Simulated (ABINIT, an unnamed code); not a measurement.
# Ba2H6Os (Fm-3m): Bethe-Salpeter spectra with ABINIT, part 3 of 3

Wanted: excitons and ε₂ of Ba2H6Os (Fm-3m), with cost.

ABINIT 10.8.3 and the unnamed code; LDA and many-body steps on it, plane waves. Known limits of the many-body steps: not at the basis limit; no spin polarisation; d states lean on the start; no spin-orbit coupling; coarse k mesh; bindings not settled in the k mesh.

So far. Step 8 (Dielectric constant by perturbation theory): The field response gives a mean ε∞ of 4.58, which the model screening below takes as its input. Step 10 (Empty states on the mesh, 4×4×4 mesh, 42 bands): On this mesh the gap is 1.786 eV.

### Step 12. Empty states on the mesh, 4×4×4 mesh, 42 bands

This step: DFT, LDA, plane waves, norm-conserving pseudopotentials.

run.abi reads:

```
acell 3*1.0 Angstrom
rprim 
  -0.000000000000 4.046207840000 4.046207840000
  4.046207840000 -0.000000000000 4.046207840000
  4.046207840000 4.046207840000 -0.000000000000
ntypat 3
znucl 56 1 76
natom 9
typat 1 1 2 2 2 2 2 2 3
xred 
  0.750000000000 0.750000000000 0.750000000000
  0.250000000000 0.250000000000 0.250000000000
  0.785917090000 0.785917090000 0.214082910000
  0.214082910000 0.785917090000 0.214082910000
  0.785917090000 0.214082910000 0.214082910000
  0.214082910000 0.214082910000 0.785917090000
  0.785917090000 0.214082910000 0.785917090000
  0.214082910000 0.785917090000 0.785917090000
  0.000000000000 0.000000000000 0.000000000000
pp_dirpath "pseudos"
pseudos "Ba.upf, H.upf, Os.upf"
ecut 33
ngkpt 4 4 4
nshiftk 1
shiftk 0.11 0.21 0.31
kptopt 3
chksymbreak 0
iscf -2
irdden 1
istwfk *1
nband 42
nbdbuf 4
tolwfr 1e-09
nstep 60
prtvol 0
indata_prefix "in"
outdata_prefix "out"
tmpdata_prefix "tmp"
```

On the command line:

```bash
$ OMP_NUM_THREADS=1 mpirun -n 4 abinit run.abi > log
```

Numbers of over 12 decimals in the logs are rounded to 6 here.

Log:

```text
.Version 10.8.3 of ABINIT. v10.8.2 released Aug 2026.

 Symmetries : space group Fm -3 m (#225); Bravais cF (face-center cubic)
[... echo of the input left out ...]
== DATASET  1 ==================================================================
-   mpi_nproc: 4, omp_nthreads: 1 (-1 if OMP is not activated)

--- !DatasetInfo
iteration_state: {dtset: 1, }
dimensions: {natom: 9, nkpt: 64, mband: 42, nsppol: 1, nspinor: 1, nspden: 1, mpw: 8116, }
cutoff_energies: {ecut:  33.0, pawecutdg:  -1.0, }
[...]
0.39502    0.39781    0.40842    0.41047    0.42247    0.42305    0.44715    0.45976
   0.46318    0.46837    0.47399    0.47494    0.47769    0.48133    0.48511    0.50008
   0.54585    0.57580
 prteigrs : prtvol=0 or 1, do not print more k-points.

== END DATASET(S) ==============================================================
================================================================================

 -outvars: echo values of variables after computation  --------
            nband          42
             nkpt          64
          spgroup         225
 [... the other variables as echoed above ...]

 Calculation completed.
```

This step gave:

```
gap                                                           : 1.786 eV
k of the valence top                                          : 0.0275, 0.0525, 0.0775
k of the conduction bottom                                    : -0.4725, -0.4475, 0.0775
least direct gap                                              : 2.061 eV
k points computed                                             : 64
lowest point of the top converged band, above the valence top : 8.467 eV
```

On this mesh the gap is 1.786 eV.

### Step 13. Denser, shifted k mesh (4×4×4)

This step: Bethe-Salpeter equation on LDA with a scissors shift, plane waves, norm-conserving pseudopotentials.

Edit run.abi of step 12 so:

```diff
@@ -27,10 +27,23 @@
 chksymbreak 0
-iscf -2
+istwfk *1
+occopt 1
+irdwfk 1
+optdriver 99
+bs_calctype 1
+mbpt_sciss 0.801 eV
+bs_loband 14
+nband 32
+bs_exchange_term 1
+bs_coulomb_term 21
+bs_coupling 0
+bs_algorithm 2
+bs_freq_mesh 0 9 0.05 eV
+zcut 0.15 eV
+ecuteps 3
+ecutwfn 16.5
+inclvkb 2
+mdf_epsinf 4.58
 irdden 1
-istwfk *1
-nband 42
-nbdbuf 4
-tolwfr 1e-09
-nstep 60
-prtvol 0
+bs_haydock_niter 300
+bs_haydock_tol -0.02 0
 indata_prefix "in"
```

Log:

```text
.Version 10.8.3 of ABINIT. v10.8.2 released Aug 2026.

 Symmetries : space group Fm -3 m (#225); Bravais cF (face-center cubic)
[... echo of the input left out ...]
== DATASET  1 ==================================================================
-   mpi_nproc: 4, omp_nthreads: 1 (-1 if OMP is not activated)

--- !DatasetInfo
iteration_state: {dtset: 1, }
dimensions: {natom: 9, nkpt: 64, mband: 32, nsppol: 1, nspinor: 1, nspden: 1, mpw: 2870, }
cutoff_energies: {ecut:  16.5, pawecutdg:  -1.0, }
[...]
0.0500   4.1448   0.0020   3.7236   0.0012   4.0819   0.0018
   0.1000   4.1458   0.0041   3.7242   0.0024   4.0828   0.0036
[...]
0.4000   4.1663   0.0167   3.7363   0.0098   4.1010   0.0148
   0.4500   4.1722   0.0189   3.7398   0.0111   4.1062   0.0167

== END DATASET(S) ==============================================================
================================================================================

 -outvars: echo values of variables after computation  --------
           etotal      0.0000000000E+00
            nband          32
             nkpt          64
          spgroup         225
 [... the other variables as echoed above ...]

 Calculation completed.
```

This step gave:

```
direct gap of the transition levels : 2.862 eV
transitions in the window           : 5632
Coulomb term of one mesh cell       : 0.4378 eV
```

Mean over the three Cartesian directions of q; broadening 0.15 eV; transition window only. Limits: finite bands, cutoff and mesh; no spin polarisation; d states lean on the start; no spin-orbit coupling; exciton not shown settled in the k mesh. The ε₂ by photon energy; read off at these points:

| photon energy (eV) | BSE | no electron-hole interaction | Kohn-Sham, no shift |
| --- | --- | --- | --- |
| 0.000 | 0 | 0 | 0 |
| 0.250 | 0.0091 | 0.0061 | 0.0103 |
| 0.500 | 0.0186 | 0.0123 | 0.0212 |
| 0.750 | 0.029 | 0.019 | 0.0332 |
| 1.000 | 0.0408 | 0.0263 | 0.0475 |
| 1.250 | 0.0551 | 0.0346 | 0.0657 |
| 1.500 | 0.0733 | 0.0445 | 0.0911 |
| 1.750 | 0.0985 | 0.0566 | 0.133 |
| 2.000 | 0.138 | 0.0724 | 0.228 |
| 2.250 | 0.218 | 0.0947 | 0.500 |
| 2.500 | 0.465 | 0.131 | 1.03 |
| 2.750 | 1.21 | 0.207 | 1.16 |
| 3.000 | 1.12 | 0.437 | 1.19 |
| 3.250 | 1.00 | 0.923 | 1.52 |
| 3.500 | 1.30 | 1.16 | 1.92 |
| 3.750 | 2.44 | 1.17 | 2.33 |
| 4.000 | 2.77 | 1.43 | 3.75 |
| 4.250 | 4.70 | 1.92 | 4.42 |
| 4.500 | 5.79 | 2.14 | 4.81 |
| 4.750 | 5.53 | 3.51 | 5.89 |
| 5.000 | 5.68 | 4.33 | 4.88 |
| 5.250 | 4.94 | 4.73 | 5.06 |
| 5.500 | 4.87 | 5.74 | 4.76 |
| 5.550 | 4.89 | 5.89 | 4.73 |
| 5.750 | 5.37 | 5.09 | 4.41 |
| 6.000 | 5.64 | 4.93 | 4.04 |
| 6.250 | 5.41 | 4.88 | 4.71 |
| 6.450 | 6.40 | 4.71 | 4.91 |
| 6.500 | 6.39 | 4.60 | 5.04 |
| 6.750 | 6.17 | 3.96 | 6.43 |
| 7.000 | 5.99 | 4.57 | 7.44 |
| 7.250 | 5.97 | 4.91 | 5.99 |
| 7.500 | 4.41 | 6.09 | 5.12 |
| 7.750 | 3.70 | 7.41 | 3.95 |
| 7.800 | 3.56 | 7.44 | 3.68 |
| 8.000 | 2.76 | 6.29 | 3.03 |
| 8.250 | 1.94 | 5.29 | 2.97 |
| 8.500 | 1.72 | 4.21 | 2.84 |
| 8.750 | 2.00 | 3.16 | 2.09 |
| 9.000 | 1.54 | 2.84 | 1.74 |

### Step 14. Screening cutoff above the file's

Edit run.abi of step 13 so:

```diff
@@ -22,6 +22,6 @@
 ecut 33
-ngkpt 4 4 4
+ngkpt 2 2 2
 nshiftk 1
-shiftk 0.11 0.21 0.31
-kptopt 3
+shiftk 0 0 0
+kptopt 1
 chksymbreak 0
@@ -33,17 +33,14 @@
 mbpt_sciss 0.801 eV
-bs_loband 14
-nband 32
+bs_loband 17
+nband 26
 bs_exchange_term 1
-bs_coulomb_term 21
+bs_coulomb_term 11
 bs_coupling 0
-bs_algorithm 2
-bs_freq_mesh 0 9 0.05 eV
+bs_algorithm 1
+bs_freq_mesh 0 6 0.05 eV
 zcut 0.15 eV
-ecuteps 3
+ecuteps 10.8
 ecutwfn 16.5
 inclvkb 2
-mdf_epsinf 4.58
-irdden 1
-bs_haydock_niter 300
-bs_haydock_tol -0.02 0
+irdscr 1
 indata_prefix "in"
```

Log:

```text
.Version 10.8.3 of ABINIT. v10.8.2 released Aug 2026.

 Symmetries : space group Fm -3 m (#225); Bravais cF (face-center cubic)
[... echo of the input left out ...]
== DATASET  1 ==================================================================
-   mpi_nproc: 4, omp_nthreads: 1 (-1 if OMP is not activated)

--- !DatasetInfo
iteration_state: {dtset: 1, }
dimensions: {natom: 9, nkpt: 3, mband: 26, nsppol: 1, nspinor: 1, nspden: 1, mpw: 2884, }
cutoff_energies: {ecut:  16.5, pawecutdg:  -1.0, }
electrons: {nelect:   4.20000000E+01, charge:   0.00000000E+00, occopt:   1.00000000E+00, tsmear:   1.00000000E-02, }

 Exciton: Calculation of dielectric properties by solving the Bethe-Salpeter equation
 in frequency domain and reciprocal space on a transitions basis set.
 Based on a program developed by L. Reining, V. Olevano, F. Sottile,
 S. Albrecht, and G. Onida. Incorporated in ABINIT by M. Giantomassi.

.Using double precision arithmetic ; gwpc =  8

[... cell and pseudopotentials left out ...]
--------------------------------------------------------------------------------

 ==== K-mesh for the wavefunctions ====
 Number of points in the irreducible wedge :     3
[... list of points left out ...]
 Together with 48 symmetry operations and time-reversal symmetry
 yields     8 points in the full Brillouin Zone.

 ==== Q-mesh for the screening function ====
 Number of points in the irreducible wedge :     3
[... list of points left out ...]
 Together with 48 symmetry operations and time-reversal symmetry
 yields     8 points in the full Brillouin Zone.

 vcoul_init : cutoff-mode = AUXILIARY_FUNCTION
 q-points for optical limit:   1
     1)      0.000010    0.000020    0.000030
 setmesh: FFT mesh size selected  =    30x   30x   30
[...]
average of density, n =  0.046966
 r_s =    1.7194
 omega_plasma =   20.9048 [eV]

. Writing resonant excitonic Hamiltonian on file out_BSR; file size=   0.00 [Gb].
 Direct diagonalization of the resonant excitonic Hamiltonian, Matrix size= 200
. Using LAPACK sequential version.
 Excitonic eigenvalues in eV up to n=   32
   1.91411   1.99000   1.99008   2.12412   2.12416   2.15892   2.51831   2.51846
   2.52162   2.53316   2.54132   2.54144   2.55838   2.55870   2.58230   2.75183
   2.75187   2.76092   2.80779   2.81957   2.81962   2.93855   2.93923   2.93928
   2.94573   2.96018   2.98417   3.34893   3.34901   3.36084   3.36274   3.37691

 First excitonic eigenvalue=    1.91 [eV]
 Last  excitonic eigenvalue=    9.56 [eV]

 GW  direct gap       2.86  0.00 [eV]
 EXC direct gap       1.91  0.00 [eV]
 EXC binding energy   0.95  0.00 [eV]

 Excitonic eigenvalues up to the GW energy gap [eV]
  1 (  1.91  0.00)
  2 (  1.99  0.00)
  3 (  1.99  0.00)
[...]
20 (  2.82  0.00)
 21 (  2.82  0.00)

 Macroscopic dielectric function:
 omega [eV] <KS_RPA_nlf>  <GW_RPA_nlf>  <BSE>
   0.0000   2.6962   0.0000   2.4088   0.0000   2.6172   0.0000
   0.0500   2.6965   0.0018   2.4090   0.0010   2.6174   0.0016
   0.1000   2.6974   0.0037   2.4095   0.0020   2.6182   0.0031
[...]
0.4000   2.7158   0.0151   2.4193   0.0079   2.6340   0.0129
   0.4500   2.7212   0.0171   2.4221   0.0090   2.6385   0.0146

 Writing KS-RPA macroscopic dielectric function without local fields to file: out_RPA_NLF_MDF
 Writing GW-RPA macroscopic dielectric function without local fields to file: out_GW_NLF_MDF
 Writing EXC Macroscopic dielectric function to file: out_EXC_MDF

== END DATASET(S) ==============================================================
================================================================================

 -outvars: echo values of variables after computation  --------
           etotal      0.0000000000E+00
            nband          26
             nkpt           3
          spgroup         225
 [... the other variables as echoed above ...]

 Calculation completed.
```

The run ended normally, though the input holds a fault or crude settings.

The fault put into this input: screening cutoff above the file's.

### Step 15. The runs together

```csv
run,mesh,transitions,broadening (eV),direct gap (eV),lowest state (eV),binding (eV),mesh cell's term (eV),tallest peak (eV),height
excitons,2×2×2,640,0.15,2.859,1.901,0.958,0.887,6.60,11.6
triplet (no exchange term),2×2×2,384,0.15,2.859,1.875,0.984,0.887,-,-
beyond Tamm-Dancoff,2×2×2,384,0.15,2.859,1.900,0.959,0.887,6.65,8.63
model screening,2×2×2,640,0.15,2.859,-,-,0.876,6.65,11.6
"denser, shifted k mesh (4×4×4)",4×4×4,5632,0.15,2.862,-,-,0.438,6.45,6.40
"denser, shifted k mesh (4×4×4)",4×4×4,5632,0.15,2.862,-,-,0.438,6.45,6.40
```

### Step 16. Results

- excitons: lowest state 1.901 eV (not settled in the k mesh)
- triplet (no exchange term): lowest state 1.875 eV (not settled in the k mesh)
- beyond Tamm-Dancoff: lowest state 1.900 eV (not settled in the k mesh)
- model screening: tallest peak 6.7 eV
- denser, shifted k mesh (4×4×4): tallest peak 6.5 eV
- denser, shifted k mesh (4×4×4): tallest peak 6.5 eV

In words: On the 2×2×2 mesh the lowest exciton lies at 1.901 eV, 0.958 eV below the direct gap; one cell of the mesh carries a screened Coulomb term of 0.89 eV, so this binding is not shown settled. That state is dark or weak; the first strong one lies at 2.517 eV. Bindings below are those of the lowest state. Triplet (no exchange term), against «excitons (2×2×2)»: the lowest state moves by −0.026 eV (keys changed: bs_loband, nband, bs_exchange_term and bs_freq_mesh). Triplets are dark. Beyond Tamm-Dancoff, against «excitons (2×2×2)»: the lowest state stays within 0.01 eV (keys changed: bs_loband, nband, bs_coupling and bs_freq_mesh). Model screening, against «excitons (2×2×2)»: the tallest peak goes from 6.60 eV to 6.65 eV (keys changed: bs_coulomb_term, bs_algorithm, irdscr, mdf_epsinf, irdden, bs_haydock_niter and bs_haydock_tol). Denser, shifted k mesh (4×4×4), against «model screening (2×2×2)»: the tallest peak goes from 6.65 eV to 6.45 eV (keys changed: ngkpt, shiftk, kptopt, nband, ecuteps and the band window). Denser, shifted k mesh (4×4×4), against «denser, shifted k mesh (4×4×4)»: the tallest peak stays. For «beyond Tamm-Dancoff» the program prints the energy to 0.01 eV alone, so further digits and smaller shifts mean nothing. A rigid shift treats all transitions alike. In the G0W0 table the openings from the upper filled bands to the empty bands at the same k run from +0.76 to +1.04 eV (median +1.04), where the shift is +0.80 eV, so peaks stand off by such differences. Lines within a few meV of each other can be one level split by numerical noise, or distinct levels. Screening is static and electronic alone, and only transitions inside the band window count. The 2×2×2 mesh is coarse for this cell, which bears on the long-range parts of exchange and screening. The runs have no spin polarisation. For a closed low-spin shell that is the natural state; where a d or f shell is open it is a constraint, and the gap is then not the crystal's own. With d states at the gap, one-shot GW leans hard on its start. The many-body steps are scalar-relativistic: spin-orbit coupling is not in them.

[Paths, hosts, dates, memory and timing lines, banners, echoed tables and standing remarks are left out of the program output.]

[Logs are printed without paths, hosts, clocks, repeated set-up lines and the standing remarks that a program may print on its own settings, such as how far it seeks lower states.]

[Runs of the session that timed out or met a known fault of the program may be left out.]

[Hosts, paths, dates, database ids (printed as entryN), source tags and the programs' standing remarks are cut or masked in the printed files.]

[G0W0 gaps are taken among the corrected bands and points alone; a level outside them can change the order at an edge.]

[Where the unnamed code stands beside ABINIT at settings called matched, ABINIT's density can come from a denser mesh and the files from another edition; pairs whose starting gaps differed by over 0.03 eV were left out, so agreement reads better than it is.]
